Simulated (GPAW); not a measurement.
The O K edge of atom 3 in BaIrO3 (Pm-3m), with 2 Ir at 2.05 Å (linear, site symmetry 4/mmm), was computed in 2 ways: excited-electron core hole (neutral cell) and no core hole. Program and functional: GPAW, LDA, without spin-orbit coupling, Gaussian full width 0.9 eV up to 4 eV, rising linearly to 3.5 eV at 25 eV; cells of 5 and 10 atoms (the run without a hole in the smaller).

Each run is counted from its own lowest empty level or Fermi level and scaled to a mean of 1 over its first 20 eV.

| E (eV) | run 1 | run 2 |
| --- | --- | --- |
| -2.0 | 0.00 | 0.00 |
| -1.4 | 0.00 | 0.00 |
| -0.8 | 0.07 | 0.01 |
| -0.2 | 0.83 | 0.25 |
| 0.4 | 1.19 | 0.84 |
| 1.0 | 0.68 | 1.00 |
| 1.6 | 0.76 | 0.80 |
| 2.2 | 0.67 | 0.66 |
| 2.8 | 0.54 | 0.83 |
| 3.4 | 0.66 | 1.23 |
| 4.0 | 1.27 | 1.78 |
| 4.6 | 1.18 | 1.63 |
| 5.2 | 1.29 | 1.72 |
| 5.8 | 1.48 | 1.82 |
| 6.4 | 1.59 | 1.38 |
| 7.0 | 1.65 | 0.77 |
| 7.6 | 1.36 | 0.57 |
| 8.2 | 0.92 | 0.82 |
| 8.8 | 0.86 | 1.18 |
| 9.4 | 1.12 | 1.36 |
| 10.0 | 1.36 | 1.28 |
| 10.6 | 1.33 | 1.13 |
| 11.2 | 1.13 | 1.13 |
| 11.8 | 1.01 | 1.14 |
| 12.4 | 1.03 | 1.07 |
| 13.0 | 1.08 | 0.96 |
| 13.6 | 1.06 | 0.85 |
| 14.2 | 0.91 | 0.79 |
| 14.8 | 0.75 | 0.80 |
| 15.4 | 0.70 | 0.83 |
| 16.0 | 0.76 | 0.85 |
| 16.6 | 0.85 | 0.84 |
| 17.2 | 0.92 | 0.80 |
| 17.8 | 0.91 | 0.71 |
| 18.4 | 0.82 | 0.60 |
| 19.0 | 0.68 | 0.50 |
| 19.6 | 0.54 | 0.45 |
| 20.2 | 0.45 | 0.44 |
| 20.8 | 0.42 | 0.46 |
| 21.4 | 0.41 | 0.47 |
| 22.0 | 0.40 | 0.47 |
| 22.6 | 0.39 | 0.48 |
| 23.2 | 0.38 | 0.49 |
| 23.8 | 0.37 | 0.51 |
| 24.4 | 0.37 | 0.54 |
| 25.0 | 0.38 | 0.58 |
| 25.6 | 0.39 | 0.64 |
| 26.2 | 0.43 | 0.72 |
| 26.8 | 0.48 | 0.82 |
| 27.4 | 0.55 | 0.93 |
| 28.0 | 0.64 | 1.03 |
| 28.6 | 0.72 | 1.10 |
| 29.2 | 0.81 | 1.15 |
| 29.8 | 0.88 | 1.17 |
| 30.4 | 0.94 | 1.16 |
| 31.0 | 0.97 | 1.14 |
| 31.6 | 0.99 | 1.10 |

**Question.** Which run is which?

Run 1: no core hole (area from −2 to 6 eV 6.2, main maxima 0.2 eV (1.30), 4.1 eV (1.28), 6.9 eV (1.66) and 10.2 eV (1.38)). Run 2: excited-electron core hole (neutral cell) (area from −2 to 6 eV 7.4, main maxima 0.8 eV (1.04), 4.1 eV (1.80), 5.6 eV (1.84), 9.5 eV (1.36) and 11.6 eV (1.14)). With each curve scaled to its own mean, the area from −2 to 6 eV with the hole is 7.4 against 6.2, and the centre of weight from −1 to 20 eV moves by -0.3 eV: the hole pulls the absorber's empty states down.

Run times and hardware (GPAW, LDA, BaIrO3, cutoff 500 eV), all on 4 MPI ranks of AMD EPYC 7R32 (Zen 2), shared host:

| run | atoms | k-mesh | spectrum's k-mesh | empty bands | core hole | wall time |
| --- | --- | --- | --- | --- | --- | --- |
| SCF | 5 | 6×6×6 | – | – | – | 14 s |
| core-level spectrum | 5 | 8×8×8 | 6×6×6 | 49 | – | 35 s |
| core-level spectrum | 10 | 5×5×5 | 6×6×6 | 95 | XCH | 71 s |

[Hosts, paths, dates, database ids (printed as entryN), source tags and the programs' standing remarks are cut or masked in the printed files.]

[Lists of maxima count a maximum above −3 eV only where it reaches 4 % of the highest in the window and stands out from its surroundings by 2 % of it (1.5 % where it reaches 55 %); shoulders and weaker maxima are passed over, and of the rest the first, up to two pre-edge ones and the few strongest are named.]

[This study's Quantum ESPRESSO runs used version 7.5.]
